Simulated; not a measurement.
# V_O (site 1) (−1) in a 64-atom cell of LiLaO2 (P2_1/c), part 2 of 2

Aim: the structure, spin and electronic states of V_O (site 1) in LiLaO2 (P2_1/c) with charge −1. The model is a cell of 64 host atoms with 1 O taken out.

Plane-wave PAW DFT, PBEsol; relaxation and single points of a defect supercell at fixed charge in a uniform background.

So far: Set-up; Relaxing the atoms, PBEsol.

## Step 3: Levels and charges at this geometry

Level of this step: plane-wave PAW DFT, PBEsol; single point of a charged defect supercell on the structure relaxed with PBEsol.

The relaxed structure is kept and the sampling changed to a 2×2×2 shifted mesh. This run also reports how far each state near the gap is spread, and the spin density at the nuclei.

The sampling is now a 2×2×2 shifted mesh.

Input file qm1_M1.point/input.yaml:

```yaml
crystal:
  checkpoint: "../qm1_M1.relax.run"
  host: checkpoint
total_charge: -1
basis:
  ecutwfc: 420
  xc_grid: 2
hamiltonian:
  xc: pbesol
kpoints:
  mp_grid: { grid: [2, 2, 2], shift: [0.5, 0.5, 0.5] }
magnetization:
  spin_polarized: true
  initial_magnetization: 1
  spin_locking: { lock_magnetization: hard }
scf:
  occupations: { method: fermi_dirac, width: 0.01 }
  max_iter: 100
output:
  forces: true
  eigenvalues: true
  charged_corrections:
    epsilon: [4.5, 4.58, 4.51]
    static_epsilon: [[20.94, 0.0, 1.74], [0.0, 19.87, 0.0], [1.74, 0.0, 23.55]]
    defect_position: [0.416717, 0.315001, 0.528692]
  eigenstates: { localisation: true }
  populations: true
  efg: {}
checkpoint:
  read: "../qm1_M1.relax.run"
  write: "../qm1_M1.point.run"
  compress: false
  write_wavefunctions: false
  write_every: 100000
```

The run is started by

```
dft run input.yaml --threads 4 --pin off --max-ram 7536MiB --backend cpu --events-out ev --progress --plain --runs-dir out
```

Numbers of over 12 decimals in the logs are rounded to 6 here.

Log:

```text
[...]
crystal.checkpoint: the structure is that of <dir>, a `relax` run, at its step 7: its result, under pbesol at a charge of -1 e; 63 atoms read, 0 with a starting moment; crystal.structure_sha256 for this input is
La: projections on atomic orbitals take those of the free atom [Kr 4d10] 4f0 5s2 5p6 5d1 6s2, of charge +0.00 (hamiltonian.pseudopotentials.projection_atoms); the dataset's partial waves leave at most 1.9e-5 of an orbital's norm unspanned inside its sphere
La: output.efg is read without spin–orbit coupling, which moves field gradients at and beside such atoms by some per cent and up to a factor of two; PAW files take it under magnetization.noncollinear and magnetization.spin_orbit
[...]
Crystal: 63 atoms, lattice volume = 819.245 Å³
Basis set: ecut = 420 eV, 16015 PW (Γ), exchange–correlation on 150×128×150 points (8 copies of the dense FFT grid, shifted against one another)
Bands: 269, of which v1, the nominal top of the filled ones, is band 206 counted from 1 (205 counted from 0)
Symmetry: 1 space group operations
[...]
k-points: 4 of 8 (time reversal used)
[...]
Stability of the state it starts from, as read at its close in the collinear treatment: not read negative (Ritz values of 1 − χ₀K, real part plus size of imaginary part, from 1.0 to 1.3, by its mixing steps under no symmetry); [...]
Starting moments: Σ|m| = 1 μB on 63 of 63 sites; this step starts from the density that it was given
[...]
iter 1 solved again at ethr=2.41e-6 eV; its pass at ethr=3.10e-3 eV (dr2=9.92e-3 eV) is discarded
[...]
SCF iter  10: F=-119299.777715 eV  HF=-119299.777715 eV  |F-HF|=9.90e-10  |Δ(HF+E_count)|=   5.15e-9  Δρ=2.33e-7 (↑2.33e-7 ↓2.32e-7)  dr2=1.42e-9  dr2_m=4.70e-11  M=1.000 μB ∫|m|=1.134 μB  ethr=1.00e-12  ⟨swp⟩=4.0  Hψ=3853  notcnv=0
SCF 1 converged in 10 iterations: F = -119299.777715 eV  dr2 = 1.42e-9
[...]
SCF converged after 10 iterations
[...]
Magnetization: 1.0000 μB (206.0000 up, 205.0000 down)
Absolute magnetization: 1.1420 μB (∫|ρ↑−ρ↓|, with the PAW one-centre terms)
[...]
Per-site moments (μB) at R_I (Å): [(0.00268901, 0.821011), (0.000154684, 0.786244), (0.00122932, 0.786809), [... 60 left out ...]
Free energy (F): -119299.777715 eV
[...]
Internal energy: -119299.777715 eV  (E = F + TS)
E sigma→0 (E₀):  -119299.777715 eV
Fermi energy:    12.124022 (↑ 12.206692, ↓ 11.877758) eV
[...]
--- Forces (eV/Å), atoms counted from 1 ---
  atom   1  Li    -0.01693929    -0.00066137    -0.00491402
  atom   2  Li    -0.00076747    -0.00253964    -0.00031292
  [... 4 atoms left out ...]
  atom   7  Li     0.02262397     0.00893810     0.01625728
  [... 4 atoms left out ...]
  atom  12  Li     0.01243166    -0.00234689     0.01090034
  [... 4 atoms left out ...]
  atom  17  La     0.03452998    -0.00136937     0.00052664
  [... 5 atoms left out ...]
  atom  23  La    -0.04824402     0.04114052     0.02957115
  [... 1 atom left out ...]
  atom  25  La    -0.02308908    -0.03802612    -0.05944343
  [... 7 atoms left out ...]
  atom  33  O      0.01947524     0.01784969     0.03020730
  [... 6 atoms left out ...]
  atom  40  O     -0.03020278    -0.01845629     0.00151315
  [... 1 atom left out ...]
  atom  42  O      0.03524608    -0.01057471     0.00785109
  [... 6 atoms left out ...]
  atom  49  O     -0.02950046     0.01789623     0.01939689
  [... 14 atoms left out ...]
  max |Σ_I F_I| component: 1.68e-5 eV/Å
--- PAW observables at the nuclei: V_zz in 10²¹ V/m², potentials from the cell's mean, atoms counted from 1 ---
  atom   1  Li V_zz =    +0.167019   η = 0.6283   by run symmetry: allowed
            electrostatic potential = -174.377440 V   contact ρ = 93.180350 e/Å³   contact ρ_s (e/Å³): all electrons -0.005854, valence -0.005429
  [... 10 lines on atoms farther from the defect left out ...]
  atom   7  Li V_zz =    -0.175329   η = 0.3494   by run symmetry: allowed
[...]
atom  12  Li V_zz =    -0.099946   η = 0.1783   by run symmetry: allowed
[...]
atom  17  La V_zz =   +11.257469   η = 0.3408   by run symmetry: allowed
[...]
atom  23  La V_zz =   +13.235351   η = 0.5363   by run symmetry: allowed
[...]
atom  25  La V_zz =    -9.964761   η = 0.5072   by run symmetry: allowed
[...]
atom  33  O  V_zz =    -0.788930   η = 0.9292   by run symmetry: allowed
[...]
atom  40  O  V_zz =    -1.274037   η = 0.9576   by run symmetry: allowed
[...]
atom  42  O  V_zz =    +1.268898   η = 0.6380   by run symmetry: allowed
[...]
atom  49  O  V_zz =    +1.757572   η = 0.1338   by run symmetry: allowed
[...]
--- Charged-cell corrections in eV (Makov–Payne, q = -1.000 e, ε = [4.500, 4.580, 4.510] of the electrons, [[20.940, 0.000, 1.740], [0.000, 19.870, 0.000], [1.740, 0.000, 23.550]] with the ions) ---
[...]
F Makov-Payne    = n/a  (the rows are of the electrons' constant alone; dft place-levels tells what screens the charge)
[...]
--- Band table (eV; the first three rows and the last of 8) ---
[...]
[... further k-points left out ...]
--- Löwdin populations: 63 sites ---
  site symbol       q [e]    m [muB]
     0     Li      2.4027    -0.0021
     1     Li      2.2614     0.0007
  [... 4 atoms left out ...]
     6     Li      2.3260     0.0270
  [... 4 atoms left out ...]
    11     Li      2.2933    -0.0032
  [... 4 atoms left out ...]
    16     La     10.4003     0.0727
  [... 5 atoms left out ...]
    22     La     10.4875     0.2879
  [... 1 atom left out ...]
    24     La     10.4126     0.1237
  [... 7 atoms left out ...]
    32      O      6.6534     0.0001
  [... 6 atoms left out ...]
    39      O      6.6651    -0.0019
  [... 1 atom left out ...]
    41      O      6.6509    -0.0015
  [... 6 atoms left out ...]
    48      O      6.7349     0.0016
  [... 14 atoms left out ...]
  spilling = 0.004738 (of n_electrons = 411.000000)
```

It took 2.6 min on 4 threads of Arm Neoverse V2, shared host; peak memory 4.8 GiB.

In the SCF lines HF is the Harris–Foulkes energy and dr2 the Hartree energy of the density residual, in eV; the loop may stop once dr2 is under the threshold and the program's other checks hold. Hψ counts applications of the Hamiltonian.

Under PBEsol at a 2×2×2 shifted mesh the largest force component on this structure is 0.06 eV/Å.

From eigenstates.tsv, first k-point; energies on the run's zero. The participation number counts the atoms that a state is spread over, of 63; bands count from 0.

```csv
spin,band,energy (eV),occupation,participation,largest share on,share
down,199,8.236,1.00,30.8,O61,0.07
down,200,8.257,1.00,31.6,O55,0.06
down,201,8.273,1.00,30.5,O59,0.06
down,202,8.385,1.00,27.9,O60,0.08
down,203,8.424,1.00,29.8,O57,0.06
down,204,11.526,1.00,8.9,Li1,0.25
down,205,12.312,0.00,27.2,La23,0.10
down,206,12.566,0.00,41.7,La29,0.05
down,207,12.603,0.00,37.4,La32,0.07
down,208,12.641,0.00,39.9,La28,0.06
down,209,12.723,0.00,34.5,La30,0.07
up,200,8.254,1.00,31.5,O55,0.06
up,201,8.268,1.00,30.8,O59,0.06
up,202,8.381,1.00,27.9,O60,0.08
up,203,8.421,1.00,29.8,O57,0.06
up,204,11.340,1.00,9.2,Li1,0.22
up,205,12.015,1.00,17.4,La23,0.16
up,206,12.505,0.00,40.5,La23,0.06
up,207,12.554,0.00,41.9,La25,0.05
up,208,12.590,0.00,40.1,La28,0.06
up,209,12.643,0.00,32.4,La30,0.07
up,210,12.707,0.00,34.1,La26,0.06
```

Under PBEsol at the first k-point of a 2×2×2 shifted mesh, the highest filled state is spin up, spread over 17 of 63 atoms, and the lowest empty one, 0.30 eV above it, is spin down, spread over 27 of 63 atoms.

Valence electrons by atom (Löwdin), nearest atoms first, with the excess over far atoms of the same element, which can also hold differences between inequivalent host sites (the log counts sites from 0):

```csv
atom,distance from the centre (Å),electrons,excess
Li1,2.02,2.403,0.143
Li7,2.10,2.326,0.066
La23,2.45,10.488,0.208
La25,2.46,10.413,0.134
La17,2.55,10.400,0.121
Li12,2.77,2.293,0.033
O40,2.98,6.665,-0.041
O49,3.07,6.735,0.029
```

The largest moments in the atoms' spheres: La23 0.06, La25 0.03, La18 0.02, La28 0.02, Li7 0.02, La17 0.02 μB.

Contact couplings A = (2/3) μ0 ge μB gN μN ρs / (2S h), for each element's most abundant magnetic isotope:

```csv
atom,isotope,distance from the centre (Å),contact spin density (e/Å³),A (MHz)
La25,139La,2.46,0.937,88.3
La23,139La,2.45,0.406,38.3
Li7,7Li,2.10,0.0942,24.2
O53,17O,3.30,0.177,-15.9
La30,139La,4.72,-0.0770,-7.3
La31,139La,5.28,-0.0652,-6.1
La29,139La,4.87,-0.0452,-4.3
La17,139La,2.55,-0.0416,-3.9
Li13,7Li,3.80,0.0125,3.2
O48,17O,4.67,0.0357,-3.2
```

From the caveats of place-levels on the PBEsol run of this state at a 2×2×2 shifted mesh, each cut to its opening words:

- charge −1 (1 μB): it parts from the run at its places by a charge that spreads by about 1.8 Å along one vector (1.4 Å or more is wide), by its potential at epsilon [4.5, 4.58, [...]
- charge −1 (1 μB): its displacements don't fall off away from the defect: farther atoms stand 0.044 Å off the host's places

## Step 4: What came out

| Item | Value |
| --- | --- |
| charge | −1 |
| total moment | 1.00 μB, locked in the input |
| energy gained in the first finished relaxation of this state as set up | 0.69 eV, from the randomly displaced start |
| largest displacement from the ideal sites | 0.15 Å |
| atoms nearest to the centre | Li 2.02, Li 2.10, La 2.45, La 2.46, La 2.55, Li 2.77 Å |
| highest filled state at the first k-point | spin up, spread over 17 of 63 atoms |
| lowest empty state at the first k-point | 0.30 eV above it, spin down, spread over 27 of 63 atoms |

What this shows: At charge −1 the cell relaxes by 0.69 eV from its start (a figure that depends in part on that start) in its first finished relaxation; after the last one (PBEsol) atoms stand up to 0.15 Å from the ideal sites; at the first k-point the highest filled state is spread over 17 of 63 atoms and the lowest empty one lies 0.30 eV above it. place-levels (PBEsol) holds charge −1 at 1 μB, and puts (0/−1) at 3.62 eV above the valence top, with a gap of 3.74 eV. The energy fell by 0.688 eV from the randomly displaced start; against the sites as typed, Li1 ends farthest off, by 0.15 Å, once the mean shift is taken out. Against a neutral run at the same places, place-levels reads the difference in charge as wide (1.80 Å where it is widest against the cell, wide from 1.45 Å); the carrier so read can be that of either run. Under PBEsol the spin or a carrier reads as spread out; as far as it is, those hyperfine couplings shrink as the cell grows and aren't those of a centre alone. What this leaves open: PBEsol makes the gap too small and tends to spread out bound carriers; spin–orbit coupling, which can matter with heavy atoms, is left out.

[Logs are printed without paths, hosts, clocks, repeated set-up lines and the standing remarks that a program may print on its own settings, such as how far it seeks lower states.]

[Hosts, paths, dates, database ids (printed as entryN), source tags and the programs' standing remarks are cut or masked in the printed files.]

[A defect's name tells the site on which it was built; relaxed atoms can leave that site.]

[For some hosts the program warned that the k-mesh of the response run may be too coarse for force constants and the static dielectric constant; such warnings are not shown here.]
